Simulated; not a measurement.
# H_i (antibonding, by N) in GaN (F-43m), charge −1

One charge state (−1) of a hydrogen interstitial in GaN (F-43m), run in a cell of 54 host atoms with 1 H put in.

Method: plane-wave PAW DFT, r2SCAN; relaxation and single points of a defect supercell at fixed charge in a uniform background.

## 1. The structure

The cell holds 55 atoms: 27 Ga, 27 N and 1 H. Cell: a = 9.828 Å, b = 9.828 Å, c = 9.828 Å, α = 60.0°, β = 60.0°, γ = 60.0°. It derives from GaN (space group F-43m). Nearest the centre at fractional (0.461, 0.461, 0.285): H55 at 0.00 Å, N28 at 1.06 Å, Ga27 at 1.93 Å, Ga33 at 1.93 Å, Ga45 at 1.93 Å, N26 at 2.49 Å, N32 at 2.49 Å, N44 at 2.49 Å. The cell carries charge −1.

Structure file:

```xyz
55
Lattice="0.0000 6.9497 6.9497 6.9497 0.0000 6.9497 6.9497 6.9497 0.0000" Properties=species:S:1:pos:R:3 pbc="T T T"
Ga    0.0000    0.0000    0.0000
N     1.1583    1.1583    1.1583
Ga    2.3166    2.3166    0.0000
N     3.4749    3.4749    1.1583
Ga    4.6331    4.6331    0.0000
N     5.7914    5.7914    1.1583
Ga    2.3166    0.0000    2.3166
N     3.4749    1.1583    3.4749
Ga    4.6331    2.3166    2.3166
N     5.7914    3.4749    3.4749
Ga    6.9497    4.6331    2.3166
N     8.1080    5.7914    3.4749
Ga    4.6331    0.0000    4.6331
N     5.7914    1.1583    5.7914
Ga    6.9497    2.3166    4.6331
N     8.1080    3.4749    5.7914
Ga    9.2663    4.6331    4.6331
N    10.4246    5.7914    5.7914
Ga    0.0000    2.3166    2.3166
N     1.1583    3.4749    3.4749
Ga    2.3166    4.6331    2.3166
N     3.4749    5.7914    3.4749
Ga    4.6331    6.9497    2.3166
N     5.7914    8.1080    3.4749
Ga    2.3166    2.3166    4.6331
N     3.4749    3.4749    5.7914
Ga    4.6331    4.6331    4.6331
N     5.7914    5.7914    5.7914
Ga    6.9497    6.9497    4.6331
N     8.1080    8.1080    5.7914
Ga    4.6331    2.3166    6.9497
N     5.7914    3.4749    8.1080
Ga    6.9497    4.6331    6.9497
N     8.1080    5.7914    8.1080
Ga    9.2663    6.9497    6.9497
N    10.4246    8.1080    8.1080
Ga    0.0000    4.6331    4.6331
N     1.1583    5.7914    5.7914
Ga    2.3166    6.9497    4.6331
N     3.4749    8.1080    5.7914
Ga    4.6331    9.2663    4.6331
N     5.7914   10.4246    5.7914
Ga    2.3166    4.6331    6.9497
N     3.4749    5.7914    8.1080
Ga    4.6331    6.9497    6.9497
N     5.7914    8.1080    8.1080
Ga    6.9497    9.2663    6.9497
N     8.1080   10.4246    8.1080
Ga    4.6331    4.6331    9.2663
N     5.7914    5.7914   10.4246
Ga    6.9497    6.9497    9.2663
N     8.1080    8.1080   10.4246
Ga    9.2663    9.2663    9.2663
N    10.4246   10.4246   10.4246
H     5.1792    5.1792    6.4037
```

Known beforehand: the electronic dielectric constant, 6.00, and the static one, 10.56, computed on the host (DFPT, PBEsol, on the r2SCAN cell), and a cell off the functional's own equilibrium shifts the ionic part.

The relaxed host is scaled by +3.0 % along all axes; the dielectric constants are those of the unstrained host.

The cell's shortest repeat is 9.8 Å.

The run is spin-polarised, with the moment locked to 2 μB.

## 2. Relaxing the atoms, r2SCAN

Random displacements of about 0.05 Å break the site symmetry at the start, so that the relaxation can reach a distorted minimum if there is one. Forces are taken on a 2×2×2 shifted mesh. The cell holds 1 electron more than the neutral one, with a uniform background that keeps it neutral on the whole. The moment is locked at 2 μB to get this spin state; other moments, where tried, are runs of their own.

qm1_M2.relax/input.yaml

```yaml
crystal:
  lattice:
    - [0.0, 2.31656985, 2.31656985]
    - [2.31656985, 0.0, 2.31656985]
    - [2.31656985, 2.31656985, 0.0]
  atoms:
    - { symbol: Ga, position: [0.0, 0.0, 0.0] }
    - { symbol: "N", position: [0.25, 0.25, 0.25] }
  supercell: [3, 3, 3]
  defects:
    - { interstitial: { symbol: H, position: [0.460716, 0.460716, 0.284518] } }
total_charge: -1
basis:
  ecutwfc: 500
  xc_grid: 2
hamiltonian:
  xc: r2scan
  pseudopotentials: { kind: paw, paw: { folder: soft_1 } }
kpoints:
  mp_grid: { grid: [2, 2, 2], shift: [0.5, 0.5, 0.5] }
magnetization:
  spin_polarized: true
  initial_magnetization: 2
  spin_locking: { lock_magnetization: hard }
scf:
  occupations: { method: fixed }
  max_iter: 100
output:
  forces: true
  charged_corrections: { epsilon: 6.0, static_epsilon: 10.56 }
relax:
  f_tol: 0.02
  max_steps: 80
  random_displacement: { amplitude: 0.05, seed: 8502 }
checkpoint:
  write: "../qm1_M2.relax.run"
  compress: false
  write_wavefunctions: true
  write_every: 100000
```

The run is started by

```bash
$ dft run input.yaml --threads 4 --pin off --max-ram 7536MiB --backend cpu --events-out ev --progress --plain --runs-dir out
```

Numbers of over 12 decimals in the logs are rounded to 6 here.

Log:

```text
[... repeated set-up lines and file paths are left out, and long positions are rounded to six places ...]
Warning: This run holds its total moment fixed (magnetization.spin_locking.lock_magnetization: hard) and mixes its density by anderson or broyden (scf.mixing.algorithm, typed or taken by auto). [...]
Engine: dft, aarch64-unknown-linux-gnu
Pseudopotentials: kind: paw
Pseudopotential: Ga, paw, valence charge 13, recommended cutoff 500 eV (meta_gga), soft_1/Ga.paw
Pseudopotential: N, paw, valence charge 5, recommended cutoff 500 eV (meta_gga), soft_1/N.paw
Pseudopotential: H, paw, valence charge 1, recommended cutoff 500 eV (meta_gga), soft_1/H.paw
Functional definition: r2SCAN
  parameter k0 = 0.174
  parameter k1 = 0.065
  parameter a1 = 4.9479
  exchange = r2scan_x(k0 = k0, k1 = k1, a1 = a1)
  correlation = r2scan_c
Crystal: 55 atoms, lattice volume = 671.321 Å³
Basis set: ecut = 500 eV, 16889 PW (Γ), exchange–correlation on 144×144×144 points (8 copies of the dense FFT grid, shifted against one another)
Bands: 300, of which v1, the nominal top of the filled ones, is band 244 counted from 1 (243 counted from 0)
Symmetry: 1 space group operations
k-points: 4 of 8 (time reversal used)
Non-local potential: Ga, projectors of the file, l = 0: 2, l = 1: 2, l = 2: 3, l = 3: 1
Non-local potential: N, projectors of the file, l = 0: 2, l = 1: 2, l = 2: 1
Non-local potential: H, projectors of the file, l = 0: 2, l = 1: 1
PAW form: soft (Blöchl's): semilocal exchange-correlation on the pseudo side does not see the compensation charge
PAW frozen core: Ga, regenerated for the run's functional (the file was generated under x = pbe(κ = 0.804, μ = 0.219515), c = pbe(β = 0.066725))
PAW frozen core: N, regenerated for the run's functional (the file was generated under x = pbe(κ = 0.804, μ = 0.219515), c = pbe(β = 0.066725))
PAW one-centre angular grid: Ga, 590 points (default); XC on 160 Gauss nodes
PAW one-centre angular grid: N, 302 points (default); XC on 160 Gauss nodes
PAW one-centre angular grid: H, 302 points (default); XC on 160 Gauss nodes
Initial density: superposition of atomic densities (chi_scale 0.1, normalization cell, long waves kept (reshape's long-wave potential 0.04 eV rms))
Starting moments: Σ|m| = 2 μB on 55 of 55 sites
Initial wavefunctions: pseudopotential atomic-orbital guess
Functional: x = r2scan, c = r2scan; τ floored in thin density (d = 2e-4 eV/Å³)
SCF iter   1: F=—  HF=-112768.635446 eV  |F-HF|=—  |Δ(HF+E_count)|=         —  Δρ=5.20e-2 (↑4.77e-2 ↓5.20e-2)  dr2=5.67e1  dr2_τ=1.56e0  dr2_m=1.01e-1  M=2.000 μB ∫|m|=2.074 μB  β_m=1.20  ethr=3.10e-3  ⟨swp⟩=4.8  Hψ=6276  notcnv=0  defer=408
preconditioner: auto → Resta (q_TF=auto, 2.587 Å⁻¹)  ε∞=4.4  [insulator: Δε(μ)=0.345 eV  Ē_g=17.180 eV  n_scr=180 (ndim 8)  ℏωp=31.7 eV  f_vac=0.000  ε∞_Penn≈4.4]
spin=Collinear: Resta preconditioning applied to the charge; magnetization (m = ρ↑ − ρ↓) channel mixes plain (no charge-response kernel on spin).
SCF iter   2: F=—  HF=-112760.017428 eV  |F-HF|=—  |Δ(HF+E_count)|=    8.62e0  Δρ=3.25e-2 (↑3.25e-2 ↓3.15e-2)  dr2=1.96e1  dr2_τ=9.13e-2  dr2_m=5.73e-3  M=2.000 μB ∫|m|=2.123 μB  β_m=1.20  ethr=3.10e-3  ⟨swp⟩=2.1  Hψ=3945  notcnv=0  defer=412  κ⁻¹=1.0e0(r=1)
SCF iter   3: F=—  HF=-112758.924784 eV  |F-HF|=—  |Δ(HF+E_count)|=    1.09e0  Δρ=1.63e-2 (↑1.54e-2 ↓1.63e-2)  dr2=3.57e0  dr2_τ=2.16e-2  dr2_m=4.23e-3  M=2.000 μB ∫|m|=2.143 μB  β_m=1.20  ethr=3.10e-3  ⟨swp⟩=2.0  Hψ=3337  notcnv=0  defer=417  κ⁻¹=7.8e-2(r=2)
SCF iter   4: F=—  HF=-112758.944668 eV  |F-HF|=—  |Δ(HF+E_count)|=   1.99e-2  Δρ=8.68e-3 (↑8.68e-3 ↓8.29e-3)  dr2=1.06e0  dr2_τ=1.01e-2  dr2_m=1.29e-3  M=2.000 μB ∫|m|=2.145 μB  β_m=1.20  ethr=7.32e-4  ⟨swp⟩=2.0  Hψ=2740  notcnv=0  defer=424  κ⁻¹=1.3e-2(r=3)
SCF iter   5: F=—  HF=-112758.907213 eV  |F-HF|=—  |Δ(HF+E_count)|=   3.75e-2  Δρ=2.24e-3 (↑2.24e-3 ↓1.67e-3)  dr2=6.04e-2  dr2_τ=5.24e-4  dr2_m=1.46e-3  M=2.000 μB ∫|m|=2.147 μB  β_m=1.20  ethr=2.17e-4  ⟨swp⟩=2.0  Hψ=3320  notcnv=0  defer=432  κ⁻¹=9.2e-4(r=4)
SCF iter   6: F=—  HF=-112758.932061 eV  |F-HF|=—  |Δ(HF+E_count)|=   2.48e-2  Δρ=1.63e-3 (↑1.39e-3 ↓1.63e-3)  dr2=2.96e-2  dr2_τ=1.81e-4  dr2_m=1.67e-4  M=2.000 μB ∫|m|=2.153 μB  β_m=1.20  ethr=1.24e-5  ⟨swp⟩=2.4  Hψ=3398  notcnv=0  defer=432  κ⁻¹=3.8e-4(r=5)
SCF iter   7: F=—  HF=-112758.953442 eV  |F-HF|=—  |Δ(HF+E_count)|=   2.14e-2  Δρ=6.89e-4 (↑6.89e-4 ↓6.44e-4)  dr2=6.07e-3  dr2_τ=4.20e-5  dr2_m=6.46e-5  M=2.000 μB ∫|m|=2.155 μB  β_m=1.20  ethr=6.06e-6  ⟨swp⟩=2.2  Hψ=3970  notcnv=0  defer=432  κ⁻¹=4.9e-5(r=6)
SCF iter   8: F=—  HF=-112758.955681 eV  |F-HF|=—  |Δ(HF+E_count)|=   2.24e-3  Δρ=1.99e-4 (↑1.79e-4 ↓1.99e-4)  dr2=6.77e-4  dr2_τ=4.87e-6  dr2_m=1.25e-5  M=2.000 μB ∫|m|=2.152 μB  β_m=1.20  ethr=1.24e-6  ⟨swp⟩=2.5  Hψ=4325  notcnv=0  defer=432  κ⁻¹=1.1e-5(r=7)
SCF iter   9: F=—  HF=-112758.955750 eV  |F-HF|=—  |Δ(HF+E_count)|=   6.96e-5  Δρ=9.32e-5 (↑8.15e-5 ↓9.32e-5)  dr2=9.62e-5  dr2_τ=1.60e-6  dr2_m=2.99e-6  M=2.000 μB ∫|m|=2.153 μB  β_m=1.20  ethr=1.39e-7  ⟨swp⟩=2.6  Hψ=3936  notcnv=0  defer=432  κ⁻¹=3.8e-6(r=8)
SCF iter  10: F=—  HF=-112758.955883 eV  |F-HF|=—  |Δ(HF+E_count)|=   1.33e-4  Δρ=5.74e-5 (↑5.74e-5 ↓5.26e-5)  dr2=2.79e-5  dr2_τ=4.41e-7  dr2_m=2.64e-7  M=2.000 μB ∫|m|=2.153 μB  β_m=1.20  ethr=1.97e-8  ⟨swp⟩=3.0  Hψ=4123  notcnv=0  defer=432  κ⁻¹=1.5e-6(r=8)
SCF iter  11: F=—  HF=-112758.955986 eV  |F-HF|=—  |Δ(HF+E_count)|=   1.03e-4  Δρ=2.98e-5 (↑2.83e-5 ↓2.98e-5)  dr2=7.38e-6  dr2_τ=1.09e-7  dr2_m=1.05e-7  M=2.000 μB ∫|m|=2.152 μB  β_m=1.20  ethr=2.05e-9  ⟨swp⟩=4.0  Hψ=7629  notcnv=0  κ⁻¹=1.9e-6(r=8)
SCF iter  12: F=-112758.956020 eV  HF=-112758.956017 eV  |F-HF|=3.47e-6  |Δ(HF+E_count)|=   3.05e-5  Δρ=1.52e-5 (↑1.52e-5 ↓1.51e-5)  dr2=2.78e-6  dr2_τ=2.10e-8  dr2_m=1.56e-8  M=2.000 μB ∫|m|=2.152 μB  ethr=1.51e-9  ⟨swp⟩=4.0  Hψ=6344  notcnv=0
SCF 1 converged in 12 iterations: F = -112758.956020 eV  dr2 = 2.78e-6
  greatest PAW one-centre occupation: 0.995 electrons in one spin orbital (limit 2), on the Ga atom at site 44 (counted from 0), in its partial waves of l = 2
relax step   1: F+E_penalty+E_count = -112758.95602030 eV  Δ(F+E_penalty+E_count) = +0.000e0 eV  max|allowed force component| = 2.451e0 eV/Å  Δτ_max = 0.0000 Å  (12 SCF iters, dr2 threshold 1.00e-5 eV, accepted)
[... the SCF cycles and remarks between the steps are left out from here to the last step ...]
relax step   2: F+E_penalty+E_count = -112760.39236317 eV  Δ(F+E_penalty+E_count) = -1.436e0 eV  max|allowed force component| = 1.283e0 eV/Å  Δτ_max = 0.1276 Å  (9 SCF iters, dr2 threshold 1.00e-4 eV, accepted)
[...]
SCF iter   1: F=—  HF=-112761.515118 eV  |F-HF|=—  |Δ(HF+E_count)|=         —  Δρ=1.01e-4 (↑9.02e-5 ↓1.01e-4)  dr2=9.74e-5  dr2_τ=9.44e-5  dr2_m=1.44e-6  M=2.000 μB ∫|m|=2.174 μB  β_m=1.20  ethr=2.51e-7  ⟨swp⟩=4.0  Hψ=5416  notcnv=0  defer=432
SCF iter   2: F=—  HF=-112761.515223 eV  |F-HF|=—  |Δ(HF+E_count)|=   1.05e-4  Δρ=6.98e-5 (↑6.98e-5 ↓6.76e-5)  dr2=4.78e-5  dr2_τ=3.59e-7  dr2_m=5.51e-8  M=2.000 μB ∫|m|=2.174 μB  β_m=1.20  ethr=2.00e-8  ⟨swp⟩=2.2  Hψ=4567  notcnv=0  defer=398  κ⁻¹=1.0e0(r=1)
SCF iter   3: F=—  HF=-112761.515222 eV  |F-HF|=—  |Δ(HF+E_count)|=   6.50e-7  Δρ=3.94e-5 (↑3.74e-5 ↓3.94e-5)  dr2=1.57e-5  dr2_τ=1.37e-7  dr2_m=3.34e-8  M=2.000 μB ∫|m|=2.174 μB  β_m=1.20  ethr=9.80e-9  ⟨swp⟩=2.0  Hψ=3535  notcnv=0  defer=398  κ⁻¹=8.0e-2(r=2)
SCF iter   4: F=—  HF=-112761.515224 eV  |F-HF|=—  |Δ(HF+E_count)|=   2.04e-6  Δρ=7.78e-6 (↑7.12e-6 ↓7.78e-6)  dr2=1.12e-6  dr2_τ=6.35e-9  dr2_m=1.67e-8  M=2.000 μB ∫|m|=2.174 μB  β_m=1.20  ethr=3.21e-9  ⟨swp⟩=2.0  Hψ=3952  notcnv=0  defer=398  κ⁻¹=3.4e-3(r=3)
SCF iter   5: F=—  HF=-112761.515225 eV  |F-HF|=—  |Δ(HF+E_count)|=   2.67e-7  Δρ=5.42e-6 (↑5.42e-6 ↓4.87e-6)  dr2=5.36e-7  dr2_τ=2.36e-9  dr2_m=3.77e-9  M=2.000 μB ∫|m|=2.174 μB  β_m=1.20  ethr=2.30e-10  ⟨swp⟩=2.0  Hψ=2349  notcnv=0  defer=398  κ⁻¹=1.4e-3(r=4)
SCF iter   6: F=—  HF=-112761.515225 eV  |F-HF|=—  |Δ(HF+E_count)|=   8.72e-8  Δρ=1.88e-6 (↑1.63e-6 ↓1.88e-6)  dr2=6.49e-8  dr2_τ=6.69e-10  dr2_m=9.56e-10  M=2.000 μB ∫|m|=2.174 μB  β_m=1.20  ethr=2.05e-11  ⟨swp⟩=2.2  Hψ=7020  notcnv=0  κ⁻¹=2.9e-4(r=5)
SCF iter   7: F=-112761.515225 eV  HF=-112761.515225 eV  |F-HF|=1.07e-8  |Δ(HF+E_count)|=  1.46e-10  Δρ=6.10e-7 (↑5.94e-7 ↓6.10e-7)  dr2=7.32e-9  dr2_τ=9.21e-11  dr2_m=4.06e-11  M=2.000 μB ∫|m|=2.174 μB  ethr=1.33e-11  ⟨swp⟩=3.0  Hψ=6336  notcnv=0
SCF 10 converged in 7 iterations: F = -112761.515225 eV  dr2 = 7.32e-9
relax step  10: F+E_penalty+E_count = -112761.51522477 eV  Δ(F+E_penalty+E_count) = -1.426e-4 eV  max|allowed force component| = 3.138e-3 eV/Å  Δτ_max = 0.0038 Å  (7 SCF iters, accepted)
NSCF: frozen V_eff on 4 k-points
the band table was solved once a step of the walk had ended and its energy, with any forces and stress, was formed, with the checks that follow a solve (9334 applications of the Hamiltonian). They found nothing against the state; [...]
iter 1 solved again at ethr=1.50e-12 eV; its pass at ethr=3.10e-3 eV (dr2=7.31e-9 eV) is discarded
SCF iter   1: F=—  HF=-112761.515225 eV  |F-HF|=—  |Δ(HF+E_count)|=         —  Δρ=6.10e-7 (↑5.94e-7 ↓6.10e-7)  dr2=7.31e-9  dr2_τ=9.21e-11  dr2_m=3.96e-11  M=2.000 μB ∫|m|=2.174 μB  β_m=1.20  ethr=1.50e-12  ⟨swp⟩=2.0  Hψ=8522  notcnv=0
SCF iter   2: F=-112761.515225 eV  HF=-112761.515225 eV  |F-HF|=6.66e-9  |Δ(HF+E_count)|=   5.84e-9  Δρ=4.50e-7 (↑4.50e-7 ↓4.50e-7)  dr2=4.04e-9  dr2_τ=3.23e-11  dr2_m=2.55e-12  M=2.000 μB ∫|m|=2.174 μB  ethr=1.50e-12  ⟨swp⟩=2.0  Hψ=4384  notcnv=0
SCF 11 converged in 2 iterations: F = -112761.515225 eV  dr2 = 4.04e-9
NSCF: frozen V_eff on 4 k-points
the band table was solved once a step of the walk had ended and its energy, with any forces and stress, was formed, with the checks that follow a solve (7144 applications of the Hamiltonian). They found nothing against the state; [...]
SCF converged after 2 iterations
Stability not checked: this state was not tested for a lower state beside it, because the mixer in use, unlike msr1, does not test its closes by its own steps (another_mixer; see scf.mixing.algorithm and scf.lower_state_search)
Magnetization: 2.0000 μB (245.0000 up, 243.0000 down)
Absolute magnetization: 2.1063 μB (∫|ρ↑−ρ↓|, with the PAW one-centre terms)
Spin contamination: 0.0047 ħ² per cell (⟨S²⟩ above its minimum at these occupations)
Per-site moments (μB) at R_I (Å): [(0.00404039, 0.827378), (0.023719, 0.825420), (0.00390326, 0.825420), [... 52 left out ...]
Free energy (F): -112761.515225 eV
Harris-Foulkes:  -112761.515225 eV  (|F-HF|=6.66e-9)
Internal energy: -112761.515225 eV  (E = F + TS)
E sigma→0 (E₀):  -112761.515225 eV
Fermi energy:    11.017862 (↑ 11.564606, ↓ 8.137393) eV
--- Per-component energies (eV) ---
  E_band       = -953.090433
  E_kinetic    = 6441.537159
  E_local      = -40058.728054  (includes V_loc(G=0)·N_el)
  E_nonlocal   = -1441.581343
  E_hartree    = 24922.387215
  E_xc         = -3119.310899
  E_vxc        = -3770.661078  (∫ρ·V_xc dr)
  E_paw        = -57798.623901  (= ΣΔE_a)
  E_vpaw       = -12175.938443  (= ΣTr[D̂ρ^β])
  E_aug_tail   = 0.000658  (compensation charges beyond the density's cutoff)
  E_vtau       = 207.506253  (kinetic-family band-sum trace: ∫τ·v_τ [+ j·A + Jᵃ·Aᵃ] dr)
  E_ewald      = -41688.765045
  E_core_change = -18.431014  (= ΣΔE_core)
  E_smearing   = -0.000000  (= −TS)
  E_closure    = -0.000000  (closes the sum)
  E_deformation_potential = -16.598182  (in the stress; not in F)
  Σ components = -112761.515225   (vs F -112761.515225, Δ=0.00e0)
--- Forces (eV/Å), atoms counted from 1 ---
  atom   1  Ga     0.00093203     0.00081007    -0.00072531
  atom   2  N      0.00028819     0.00083172    -0.00012166
  [... 23 atoms left out ...]
  atom  26  N      0.00037595     0.00022607    -0.00035293
  atom  27  Ga     0.00012304    -0.00225272     0.00157947
  atom  28  N      0.00302045    -0.00096155    -0.00133077
  [... 2 atoms left out ...]
  atom  31  Ga     0.00157259     0.00260967    -0.00060441
  atom  32  N      0.00058427     0.00019279    -0.00029370
  atom  33  Ga    -0.00193318    -0.00206739     0.00063899
  [... 9 atoms left out ...]
  atom  43  Ga     0.00044105     0.00005405    -0.00100506
  atom  44  N     -0.00008866     0.00079981     0.00008025
  atom  45  Ga    -0.00089398    -0.00088975     0.00204933
  [... 9 atoms left out ...]
  atom  55  H     -0.00225412    -0.00077370     0.00118952
  max |Σ_I F_I| component: 7.23e-3 eV/Å
--- Charged-cell corrections in eV (Makov–Payne, q = -1.000 e, ε = 10.560) ---
  F (periodic)     = -112761.515225  (uncorrected; the corrections below are reported, never added to it)
  E_corr1          = +0.224899  (monopole, q²α_M/2εL)
  F Makov-Payne    = -112761.290326  (F + E_corr1; no measured alignment; for a localised charge, not one spread in a band: unchecked)
  no potential alignment in this run, which stands beside a crystal: run the host's input off dft write-host-input, and read the two finished runs by dft place-levels (neither reads a slab, a wire or a sheet, whose cell leaves a vacuum)
--- Band table (eV; the first three rows and the last of 8) ---
  k-point 0 ↑: bands = ["-8.6692", "-7.7900", "-7.4724", "-7.3624", [... 292 left out ...] "17.8353", "17.9141", "17.9917", "18.1154"]
  k-point 1 ↑: bands = ["-8.6625", "-7.6697", "-7.5584", "-7.4522", [... 292 left out ...] "17.2918", "17.5802", "17.6124", "17.7709"]
  [... further k-points left out ...]
--- Relaxed structure (10 steps of the walk, 10 accepted, 0 SCFs on fresh bases) ---
  F+E_penalty+E_count = -112761.51522477 eV   max|allowed force component| = 3.138e-3 eV/Å
  atoms:
    - { symbol: Ga, position: [-0.000863, -0.001150, 0.003681] }
    - { symbol: N, position: [0.081965, 0.081681, 0.087964] }
    [... 23 atoms left out ...]
    - { symbol: N, position: [0.415950, 0.415656, 0.080958] }
    - { symbol: Ga, position: [0.328822, 0.328504, 0.331438] }
    - { symbol: N, position: [0.443308, 0.443005, 0.336851] }
    [... 2 atoms left out ...]
    - { symbol: Ga, position: [0.331879, 0.667835, -0.000879] }
    - { symbol: N, position: [0.415930, 0.753943, 0.080993] }
    - { symbol: Ga, position: [0.328807, 0.677409, 0.331731] }
    [... 9 atoms left out ...]
    - { symbol: Ga, position: [0.668125, 0.331599, -0.000862] }
    - { symbol: N, position: [0.754247, 0.415635, 0.080986] }
    - { symbol: Ga, position: [0.677685, 0.328517, 0.331719] }
    [... 9 atoms left out ...]
    - { symbol: H, position: [0.485655, 0.485443, 0.209710] }
```

The job ended after 25 min (4 threads of Arm Neoverse V1, shared host; peak memory 6.5 GiB).

Relaxation path:

```
step  energy less that of the first step (eV)  largest force component (eV/Å)
   1                                   0.0000                          2.4510
   2                                  -1.4363                          1.2832
   3                                  -1.8298                          2.4722
   4                                  -2.0985                          0.4618
   5                                  -2.3753                          0.9949
   6                                  -2.4854                          0.8849
   7                                  -2.5549                          0.2478
   8                                  -2.5589                          0.0222
   9                                  -2.5591                          0.0321
  10                                  -2.5592                          0.0031
```

The atoms that moved most (Å, from the sites as typed, ahead of the random displacement, the mean shift of all atoms taken out):

```
atom      dx      dy      dz  length
 N28  -0.372  -0.372   0.369   0.642
 H55  -0.348  -0.349   0.346   0.602
Ga29   0.074   0.075  -0.068   0.126
Ga27  -0.047  -0.047  -0.064   0.092
Ga33   0.063  -0.045   0.044   0.089
Ga45  -0.045   0.063   0.044   0.089
 N30   0.059   0.059  -0.009   0.084
 N24   0.011   0.054  -0.054   0.077
```

The largest force component ends at 0.0031 eV/Å, within the tolerance of 0.02 eV/Å. The energy fell by 2.56 eV, counted from the randomly displaced start.

Neighbours of H55 at the end:

```
atom  distance (Å)
 N28         1.020
 N26         2.178
 N32         2.180
 N44         2.181
Ga27         2.208
Ga33         2.209
Ga45         2.209
Ga31         2.548
Ga43         2.548
Ga49         2.549
```

(Part 1 of 2 ends here.)

[Logs are printed without paths, hosts, clocks, repeated set-up lines and the standing remarks that a program may print on its own settings, such as how far it seeks lower states.]

[Hosts, paths, dates, database ids (printed as entryN), source tags and the programs' standing remarks are cut or masked in the printed files.]

[A defect's name tells the site on which it was built; relaxed atoms can leave that site.]

[For some hosts the program warned that the k-mesh of the response run may be too coarse for force constants and the static dielectric constant; such warnings are not shown here.]
